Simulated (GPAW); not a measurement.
## GeS2 (P4_2/nmc): G0W0 with GPAW, start to end

Wanted: ground state, empty states, screening and self-energy for GeS2 (P4_2/nmc).

Program: GPAW 26.7.0. Level of theory: LDA and many-body steps on it, plane waves. Results are calculated unless marked as measured.

## (1) The starting structure

The structure is tetragonal, space group P4_2/nmc (No. 137). Conventional cell: a = 3.487 Å, b = 3.487 Å, c = 11.380 Å, α = 90.00°, β = 90.00°, γ = 90.00°. Ge has 4 S at 2.24 Å nearest. Nearest to S lie 2 Ge at 2.24 Å. Farther neighbours and most contacts between anions are not listed.

The cell and positions are those that the Materials Project relaxed with its own functionals (PBE, PBE+U or r2SCAN), kept fixed.

## (2) Ground state

This step: GPAW 26.7.0; DFT, LDA, plane waves, PAW.

The ground-state density comes first.

run.py

```python
import json
import numpy as np
from gpaw.mpi import world
from ase import Atoms
from gpaw import GPAW, PW, FermiDirac

atoms = Atoms(['Ge', 'Ge', 'S', 'S', 'S', 'S'],
    cell=[[3.4873495500, 0.0000000000, 0.0000000000],
      [0.0000000000, 3.4873495500, 0.0000000000],
      [0.0000000000, 0.0000000000, 11.3804262100]],
    scaled_positions=[[0.0000000000, 0.0000000000, 0.5000000000],
      [0.5000000000, 0.5000000000, 0.0000000000],
      [0.0000000000, 0.5000000000, 0.8765436600],
      [0.0000000000, 0.5000000000, 0.3765436600],
      [0.5000000000, 0.0000000000, 0.6234563400],
      [0.5000000000, 0.0000000000, 0.1234563400]],
    pbc=(True, True, True))
calc = GPAW(mode=PW(450),
    xc='LDA',
    kpts={'size': (8, 8, 2), 'gamma': True},
    occupations=FermiDirac(0.001),
    nbands=-9,
    convergence={'density': 1e-6, 'bands': -3},
    maxiter=100,
    txt='gs.txt')
atoms.calc = calc
res = {'energy': atoms.get_potential_energy()}
kpts = calc.get_ibz_k_points()
res['kpts'] = kpts
res['eigenvalues'] = [calc.get_eigenvalues(kpt=k) for k in range(len(kpts))]
res['n_electrons'] = calc.get_number_of_electrons()
calc.write('gs.gpw')

if world.rank == 0:
    with open('result.json', 'w') as f:
        json.dump(res, f, default=lambda x: x.tolist())
```

Launch:

```sh
> mpirun -n 4 gpaw python run.py
```

Numbers of over 12 decimals in the logs are rounded to 6 here.

The program printed:

```text
__  _  _
 | _ |_)|_||  |
 |__||  | ||/\| - 26.7.0

Input parameters:
  mode=PW(ecut=450.000000),
  convergence={'density': 1e-06, 'bands': -3},
  kpts=MonkhorstPack(size=(8, 8, 2), gamma=True),
  maxiter=100,
  nbands=-9,
  occupations=Occupations(name='fermi-dirac', width=0.001, fixmagmom=False),
  xc=XC(name='LDA')
  [... matrices ...]
Diagonalizing LCAO Hamiltonian
Converting LCAO to pw mode
   .--------.
  /|        |
 * |        |
 |S|        |
 | |        |
 | |        |
 | |        |
 | |  S     |
 | |        |
 Ge|        |
 |S|        |
 | |        |
 | |        |
 | |        |
 | .--S-----.
 |/    Ge  /
 *--------*

Atoms  # Å, Bohr magnetons
|   | symbol |        x |        y |        z |    initial magnetic moments |
| 0 |     Ge | 0.000000 | 0.000000 | 5.690213 | ( 0.0000,  0.0000,  0.0000) |
| 1 |     Ge | 1.743675 | 1.743675 | 0.000000 | ( 0.0000,  0.0000,  0.0000) |
| 2 |      S | 0.000000 | 1.743675 | 9.975440 | ( 0.0000,  0.0000,  0.0000) |
| 3 |      S | 0.000000 | 1.743675 | 4.285227 | ( 0.0000,  0.0000,  0.0000) |
| 4 |      S | 1.743675 | 0.000000 | 7.095199 | ( 0.0000,  0.0000,  0.0000) |
| 5 |      S | 1.743675 | 0.000000 | 1.404986 | ( 0.0000,  0.0000,  0.0000) |

Unit cell  # Å
| periodic |        x |        y |         z |   lengths |    angles |
|      yes | 3.487350 | 0.000000 |  0.000000 |  3.487350 | 90.000000 |
|      yes | 0.000000 | 3.487350 |  0.000000 |  3.487350 | 90.000000 |
|      yes | 0.000000 | 0.000000 | 11.380426 | 11.380426 | 90.000000 |

Number of symmetries: 8
Symmetry operations  # r_c * U_cc + t_c -> r_c
|   | kind |            matrix            |
| 0 |  E   |  1, 0, 0,  0, 1, 0,  0, 0, 1 |
| 1 |  σ   |  1, 0, 0,  0,-1, 0,  0, 0, 1 |
| 2 |  C2  |  0, 1, 0,  1, 0, 0,  0, 0,-1 |
| 3 |  S4  |  0, 1, 0, -1, 0, 0,  0, 0,-1 |
| 4 |  S4  |  0,-1, 0,  1, 0, 0,  0, 0,-1 |
| 5 |  C2  |  0,-1, 0, -1, 0, 0,  0, 0,-1 |
| 6 |  σ   | -1, 0, 0,  0, 1, 0,  0, 0, 1 |
| 7 |  C2  | -1, 0, 0,  0,-1, 0,  0, 0, 1 |

BZ-sampling:
  Number of BZ points: 128
  Number of IBZ points: 30

  Monkhorst-Pack size: [8, 8, 2]
  Monkhorst-Pack shift: [0.0625, 0.0625, 0.25]

K-points  # in reciprocal-cell coordinates
|     |                                coordinates |     weight |
|   0 | (  0.00000000,   0.00000000,   0.00000000) | 0.00781250 |
|   1 | (  0.00000000,   0.00000000,   0.50000000) | 0.00781250 |
|   2 | (  0.12500000,   0.00000000,   0.00000000) | 0.03125000 |
|   3 | (  0.12500000,   0.00000000,   0.50000000) | 0.03125000 |
|   4 | (  0.12500000,   0.12500000,   0.00000000) | 0.03125000 |
|   5 | (  0.12500000,   0.12500000,   0.50000000) | 0.03125000 |
|   6 | (  0.25000000,   0.00000000,   0.00000000) | 0.03125000 |
|   7 | (  0.25000000,   0.00000000,   0.50000000) | 0.03125000 |
|   8 | (  0.25000000,   0.12500000,   0.00000000) | 0.06250000 |
|   9 | (  0.25000000,   0.12500000,   0.50000000) | 0.06250000 |
| ... |                                            |            |
|  29 | (  0.50000000,   0.50000000,   0.50000000) | 0.00781250 |

Plane wave coefficients: 3036
Cutoff: 450.000000 eV

Spin-components: 1 (collinear spins)
Bands:           25
Projectors:      30
Spin-degeneracy: 2
Datatype:        complex128

  Storage: CPU
  Wave functions: 35_988_000 bytes (8_997_000 per core)
  Projectors: 35_988_000 bytes (8_997_000 per core)
  [... matrices ...]
Parallelization:
  kpt:    4
  domain: 1
  band:   1

Density:
  Valence electrons: 32.0
  Components: 1
  Grid points: [18 18 56]
  Charge: 0.0  # |e|

Potential:
  Grid points: [18 18 56]

species:
  Ge:
    name:    Germanium
    Z:       32.0
    valence: 4
    core:    28
    charge:  0.0  # [|e|]
    compensation charges:
      type: gauss
      rc: 0.32  # [Å]
      lmax: 2
    cutoffs:
      filter: 1.77  # [Å]
      core: 3.42  # [Å]
    projectors
    | kind |    occ | energy [eV] | rcut [Å] |
    |   4s |  2.000 |     -11.940 |    1.005 |
    |   4p |  2.000 |      -4.047 |    1.005 |
    |    s |        |      15.272 |    1.005 |
    |    p |        |      23.164 |    1.005 |
    |    d |        |       0.000 |    1.005 |

    Using partial waves for Ge as LCAO basis

  S:
    name:    Sulfur
    Z:       16.0
    valence: 6
    core:    10
    charge:  0.0  # [|e|]
    compensation charges:
      type: gauss
      rc: 0.24  # [Å]
      lmax: 2
    cutoffs:
      filter: 1.77  # [Å]
      core: 1.66  # [Å]
    projectors
    | kind |    occ | energy [eV] | rcut [Å] |
    |   3s |  2.000 |     -17.278 |    0.974 |
    |   3p |  4.000 |      -7.106 |    0.979 |
    |    s |        |       9.933 |    0.974 |
    |    p |        |      20.105 |    0.979 |
    |    d |        |       0.000 |    0.900 |

    Using partial waves for S as LCAO basis

Reference energy: -157333.971202  # eV

eigensolver:
  PPCG
  Converge bands: -3
  niter=2

density mixing:
  MSR1-Mixer
  Pratt-step length: 0.05
  Maximum mixing coefficient: 0.75
  Old densities: 10
  SVD Regularization: 0.005
  Good broyden scale: 1.0
  Trust region scale: 1.0
  Backstep threshold: 4.0
  History deletion threshold: 6.0
  Fourier metric: weight=20.0, sigma=0.015

occupation numbers:
  Fermi-Dirac:
    width: 0.0010  # eV

poisson solver:
  ecut: 3600.000000  # eV

xc functional:
  name: None

Initialization done in: 0.757 s

convergence criteria:
- Maximum integral of absolute [dens]ity change: 1e-06 electrons / valence electron
- Maximum [total energy] change in last 3 cyles: 0.0005 eV / valence electron
- Maximum integral of absolute [eigenst]ate change: 4e-08 eV^2 / valence electron
maximum number of iterations: 100

SCF iterations
|iter     |     time |      energy | eigst |  dens |
|iter:   1|  |  -31.540940 | +0.57 |       |
|iter:   2|  |  -31.397023 | -1.02 | -0.94 |
|iter:   3|  |  -30.740655 | -1.36 | -0.98 |
|iter:   4|  |  -30.654157 | -1.80 | -1.45 |
|iter:   5|  |  -30.646685 | -3.04 | -1.89 |
|iter:   6|  |  -30.645164c| -3.86 | -2.19 |
|iter:   7|  |  -30.645164c| -5.06 | -3.03 |
|iter:   8|  |  -30.645163c| -5.93 | -3.77 |
|iter:   9|  |  -30.645164c| -6.18 | -4.35 |
|iter:  10|  |  -30.645164c| -6.56 | -4.83 |
|iter:  11|  |  -30.645164c| -7.10 | -5.30 |
|iter:  12|  |  -30.645164c| -8.37c| -5.80 |
|iter:  13|  |  -30.645164c| -8.67c| -6.44c|

Converged in 13 steps
SCF loop duration: 9.122 s (0.702 s/step)
Energy contributions relative to reference atoms: (reference = -157333.971202)
  [... matrices ...]
Energy contributions:
  Kinetic:          44.755470
  Coulomb:         -42.460477
  Zero:              0.199006
  External:          0.000000
  Xc:              -33.139163
  Entropy:          -0.000000
  Spinorbit:         0.000000
  ----------------------------
  Free energy:     -30.645164
  Extrapolated:    -30.645164

dipole moment: (-33.745800, -33.745800, -37.157792)  # |e|*Ang

Fermi level: 4.106
Eigenvalues  # (at kpt = [0.000, 0.000, 0.000])
| band index |      eig [eV] | occ [0-2] |
|          0 |       -11.155 |     2.000 |
|        ... |               |           |
|          8 |         0.592 |     2.000 |
|          9 |         0.592 |     2.000 |
|         10 |         0.799 |     2.000 |
|         11 |         2.512 |     2.000 |
|         12 |         3.154 |     2.000 |
|         13 |         3.154 |     2.000 |
|         14 |         3.476 |     2.000 |
|         15 |         3.476 |     2.000 |
|         16 |         4.638 |     0.000 |
[...]
|         20 |         9.215 |     0.000 |
|         21 |         9.215 |     0.000 |
|         22 |         9.299 |     0.000 |
|         23 |         9.879 |     0.000 |
|         24 |         9.880 |     0.000 |

Gap: 0.907 eV
Transition (v -> c):
  (s=0, k=20, n=15, [0.50, 0.00, 0.00]) -> (s=0, k=0, n=16, [0.00, 0.00, 0.00])
Direct/indirect transitions are different
Direct gap: 1.163 eV
Transition at: (s=0, k=0, n=15, [0.00, 0.00, 0.00])
# Writing to gs.gpw (mode='')
  [... matrices ...]
```

Run time: 11 s. Hardware: 4 MPI ranks of Arm Neoverse V2, shared host; peak memory 0.74 GiB.

This step gave:

| Quantity | Value |
| --- | --- |
| total energy | -30.65 eV |
| gap | 0.9066 eV |
| k of the valence top | 0.5, 0, 0 |
| k of the conduction bottom | 0, 0, 0 |
| least direct gap | 1.163 eV |

The gap is indirect, with the least direct gap 0.26 eV higher.

## (3) Empty states on the mesh, 4×4×1 mesh, 475 bands

The sums over transitions need many empty states on a uniform mesh; this step solves for them.

run.py

```python
import json
import numpy as np
from gpaw.mpi import world
from gpaw import GPAW

calc = GPAW('gs.gpw').fixed_density(kpts={'size': (4, 4, 1), 'gamma': True},
    parallel={'domain': 1, 'band': 1},
    txt='nscf.txt')
calc.diagonalize_full_hamiltonian(nbands=475)
calc.write('full.gpw', mode='all')
res = {}
kpts = calc.get_ibz_k_points()
res['kpts'] = kpts
res['eigenvalues'] = [calc.get_eigenvalues(kpt=k) for k in range(len(kpts))]
res['n_electrons'] = calc.get_number_of_electrons()

if world.rank == 0:
    with open('result.json', 'w') as f:
        json.dump(res, f, default=lambda x: x.tolist())
```

Launch:

```sh
> mpirun -n 4 gpaw python run.py
```

The program printed:

```text
Diagonalizing LCAO Hamiltonian
Converting LCAO to pw mode
convergence criteria:
- Maximum integral of absolute [eigenst]ate change: 4e-08 eV^2 / valence electron
maximum number of iterations: 100

SCF iterations
|iter     |     time |      energy | eigst |  dens |
|iter:   1|  |             | +0.55 |       |
|iter:   2|  |             | -1.10 |       |
|iter:   3|  |             | -2.40 |       |
[...]
|iter:   8|  |             | -6.15 |       |
|iter:   9|  |             | -6.83 |       |
|iter:  10|  |             | -7.42c|       |
SCF steps: 10
  __  _  _
 | _ |_)|_||  |
 |__||  | ||/\| - 26.7.0

Input parameters:
  mode=PW(ecut=450.000000),
  convergence={'density': 1e-06, 'bands': -3},
  gpts=array([18, 18, 56]),
  kpts=MonkhorstPack(size=(4, 4, 1), gamma=True),
  maxiter=100,
  nbands=25,
  occupations=Occupations(name='fermi-dirac', width=0.001, fixmagmom=False),
  parallel={'domain': 1, 'band': 1},
  xc=XC(name='LDA')
Matrix size: 2999x2999
# Writing to full.gpw (mode='all')
  [... matrices ...]

timing:  # [seconds]
  Total: 42.298  # ━━━━━━━━━━━━━━━━━━━━━━━━━━━━━━━━━━━━━━━━━━━━━━━━━━━━━━━━━━
```

Wall time 46 s (4 MPI ranks); peak memory 3 GiB; 3.1 min of CPU time.

Numbers from this step:

```yaml
gap: 0.9066 eV
k_of_the_valence_top: 0.5, 0, 0
k_of_the_conduction_bottom: 0, 0, 0
least_direct_gap: 1.163 eV
k_points_computed: 6
lowest_point_of_the_top_converged_band_above_the_valence_top: 119.0080 eV
```

On this mesh the gap is 0.907 eV.

## (4) Screening and self-energy, 4×4×1 mesh, 216 bands, screening to 78 eV

Now the one-shot GW correction: screening in the RPA, then the self-energy of the levels asked for.

This step: G0W0 on LDA, plane waves, PAW.

run.py

```python
import json
import numpy as np
from gpaw.mpi import world
from gpaw.response.g0w0 import G0W0

gw = G0W0('full.gpw',
    filename='gw',
    kpts=[0, 3],
    bands=(14, 18),
    ecut=78,
    nbands=216,
    integrate_gamma='WS',
    ppa=True)
gw.calculate()
res = {mode: {k: v for k, v in r.items() if k != 'sigma_eskwn'}
       for mode, r in gw.all_results.items()}

if world.rank == 0:
    with open('result.json', 'w') as f:
        json.dump(res, f, default=lambda x: x.tolist())
```

Launch:

```sh
> mpirun -n 4 gpaw python run.py
```

The program printed:

```text
Using integrator: PointIntegrator
FrequencyGridDescriptor(from 0.000+0.000j to 0.000+27.211j eV, 2 points)
Nonperiodic BCs:  [False False False]
Using integrator: PointIntegrator
FrequencyGridDescriptor(from 0.000+0.000j to 0.000+27.211j eV, 2 points)
Nonperiodic BCs:  [False False False]
  ___  _ _ _
 |   || | | |
 | | || | | |
 |__ ||_____|
 |___|

BZ k-points: Symmetries present (total): 8

  [... matrices ...]
16 k-points: 4 x 4 x 1 Monkhorst-Pack grid + [1/8,1/8,0.000000]
6 k-points in the irreducible part of the Brillouin zone
       k-points in crystal coordinates                weights
   0:     0.00000000    0.00000000    0.00000000          1/16
   1:     0.25000000    0.00000000    0.00000000          4/16
   2:     0.25000000    0.25000000    0.00000000          4/16
   3:     0.50000000    0.00000000    0.00000000          2/16
   4:     0.50000000    0.25000000    0.00000000          4/16
   5:     0.50000000    0.50000000    0.00000000          1/16

Distributing spins, k-points and bands (1 x 2 x 4) over 4 processes
Number of blocks: 1

Quasi particle states:
k-points (IBZ indices): [0, 3]
Band range: (14, 18)
  [... matrices ...]
Computational parameters:
Plane wave cut-off: 78 eV
Number of bands: 216
Coulomb cutoff: None
Broadening: 0.1 eV

fxc modes: GW
Kernel: RPA
Using Godby-Needs plasmon-pole approximation:
  Fitting energy: i*E0, E0 = 1.000 Hartree
Summing all q:

Calculating screened Coulomb potential
No Coulomb truncation
FrequencyGridDescriptor(from 0.000+0.000j to 0.000+27.211j eV, 2 points)
Removing empty qpoint cache files...

Calculating chi0 body with:
    Ground state adapter containing:
    Number of spins: 1
    Number of kpoints: 16
    Number of irreducible kpoints: 6
    Number of completely occupied states: 16
    Number of partially occupied states: 16
    Occupied states memory: 4.4296875 M / cpu

    Linear response parametrization:
    q_c: [0.0, 0.0, 0.0]
    Number of frequency points: 2
    Planewave cutoff: 78.0
    Number of bands: 216
    Number of planewaves: 221
    Broadening (eta): 1e-06
    comm.size: 4
    kncomm.size: 4
    blockcomm.size: 1

    Memory estimate of potentially large arrays:
        chi0_wGG: 1.490509 M / cpu
Integrating chi0 body.

Symmetries of q_c:
    Direct symmetries (Uq -> q): 8
    Indirect symmetries (TUq -> q): 8
In total 16 allowed symmetries.

  [... matrices ...]
6 groups of equivalent kpoints. 62.5% reduction.

Integral kind: response function
Integrating chi0 head and wings.

Symmetries of q_c:
    Direct symmetries (Uq -> q): 8
    Indirect symmetries (TUq -> q): 8
In total 16 allowed symmetries.

  [... matrices ...]
6 groups of equivalent kpoints. 62.5% reduction.

Integral kind: response function wings

Calculating chi0 body with:
    Ground state adapter containing:
    Number of spins: 1
    Number of kpoints: 16
    Number of irreducible kpoints: 6
    Number of completely occupied states: 16
    Number of partially occupied states: 16
    Occupied states memory: 4.4296875 M / cpu

    Linear response parametrization:
[... the further q-points ...]

Results:
f:      Occupation numbers
eps:     KS-eigenvalues [eV]
vxc:     KS vxc [eV]
exx:     Exact exchange [eV]
sigma:   Self-energies [eV]
dsigma:  Self-energy derivatives
Z:       Renormalization factors
qp:      QP-energies [eV]

k-point 0 (0): (0.000, 0.000, 0.000)                GW
band       f     eps     vxc     exx   sigma  dsigma       Z      qp
                                                                   GW
  14   1.000   3.476 -15.788 -18.566   2.231  -0.294   0.773   3.053
  15   1.000   3.476 -15.788 -18.566   2.231  -0.294   0.773   3.053
  16   0.000   4.638 -15.261 -10.570  -3.269  -0.254   0.797   5.772
  17   0.000   5.407 -12.498  -7.745  -3.658  -0.236   0.809   6.293

k-point 1 (3): (0.500, 0.000, 0.000)                GW
band       f     eps     vxc     exx   sigma  dsigma       Z      qp
                                                                   GW
  14   1.000   3.732 -15.769 -18.763   2.404  -0.296   0.772   3.276
  15   1.000   3.732 -15.769 -18.763   2.404  -0.296   0.772   3.276
  16   0.000   5.219 -15.231 -10.447  -3.361  -0.257   0.796   6.351
  17   0.000   5.219 -15.231 -10.447  -3.361  -0.257   0.796   6.351
```

Run time: 30 s. Hardware: 4 MPI ranks; peak memory 1.4 GiB.

This step gave:

```
G0W0 gap on the points computed              : 2.496 eV
least direct G0W0 gap on the computed points : 2.719 eV
Z at the valence top                         : 0.7716
Z at the conduction bottom                   : 0.7974
starting gap on the mesh                     : 0.9066 eV
k of the valence top                         : 0.5, 0, 0
k of the conduction bottom                   : 0, 0, 0
```

The gap on the mesh goes from 0.91 eV to 2.50 eV, a correction of +1.59 eV.

Limits: finite bands, cutoff and mesh; no spin-orbit coupling; coarse k mesh. v1 is the top filled band, c1 the lowest empty one. Levels before and after the correction, in eV, zero at the valence-band top of each column:

|  | conduction bottom | valence top |
| --- | --- | --- |
| Kohn-Sham | 0.91 | 0.00 |
| G0W0 | 2.50 | 0.00 |

|  | level | energy (eV) |
| --- | --- | --- |
| Kohn-Sham | Γ v2-v1 | -0.256 |
| Kohn-Sham | Γ c1 | 0.907 |
| Kohn-Sham | Γ c2 | 1.675 |
| Kohn-Sham | (0.5 0 0) v2-v1 | 0.000 |
| Kohn-Sham | (0.5 0 0) c1-c2 | 1.487 |
| G0W0 | Γ v2-v1 | -0.223 |
| G0W0 | Γ c1 | 2.496 |
| G0W0 | Γ c2 | 3.017 |
| G0W0 | (0.5 0 0) v2-v1 | 0.000 |
| G0W0 | (0.5 0 0) c1-c2 | 3.075 |

## (5) Where the time went

Times are wall times on 4 MPI ranks of Arm Neoverse V2, shared host, good to a factor of about two.

| step | time | share | memory (GiB) |
| --- | --- | --- | --- |
| ground state | 11 s | 13 % | 0.74 |
| empty states on the mesh | 46 s | 53 % | 3.0 |
| screening and self-energy | 30 s | 35 % | 1.4 |

## (6) Outcome

```
LDA gap              : 0.91 eV, indirect
G0W0 gap on the mesh : 2.50 eV
GW settings          : 4×4×1 mesh, 216 bands, screening to 78 eV, Godby-Needs plasmon pole
known limits         : not at the basis limit; no spin-orbit coupling; coarse k mesh
```

**Reading.** G0W0 moves the gap on the mesh from 0.91 eV to 2.50 eV (+1.59 eV), with Z of 0.77 and 0.80 at the edges. Only 2 of the mesh's irreducible points were corrected, so a valley elsewhere could overtake. The dearest step here is «empty states on the mesh». Bands and cutoff are finite, so the gap is not at the basis limit. The miss can reach some tenths of an eV and take either sign; the mesh is an error of its own. These stock PAW sets were not made for GW; the filled d or f shell of Ge lies in the frozen core, which bears on start and correction. In the G0W0 run levels were corrected at 2 k points alone, so a gap called «on the mesh» is the least over those, and an edge elsewhere would be missed. The 4×4×1 mesh is coarse for this cell, which bears on the long-range parts of exchange and screening. The many-body steps are scalar-relativistic: spin-orbit coupling is not in them.

[Paths, hosts, dates, memory and timing lines, banners, echoed tables and standing remarks are left out of the program output.]

[Logs are printed without paths, hosts, clocks, repeated set-up lines and the standing remarks that a program may print on its own settings, such as how far it seeks lower states.]

[Runs of the session that timed out or met a known fault of the program may be left out.]

[Hosts, paths, dates, database ids (printed as entryN), source tags and the programs' standing remarks are cut or masked in the printed files.]
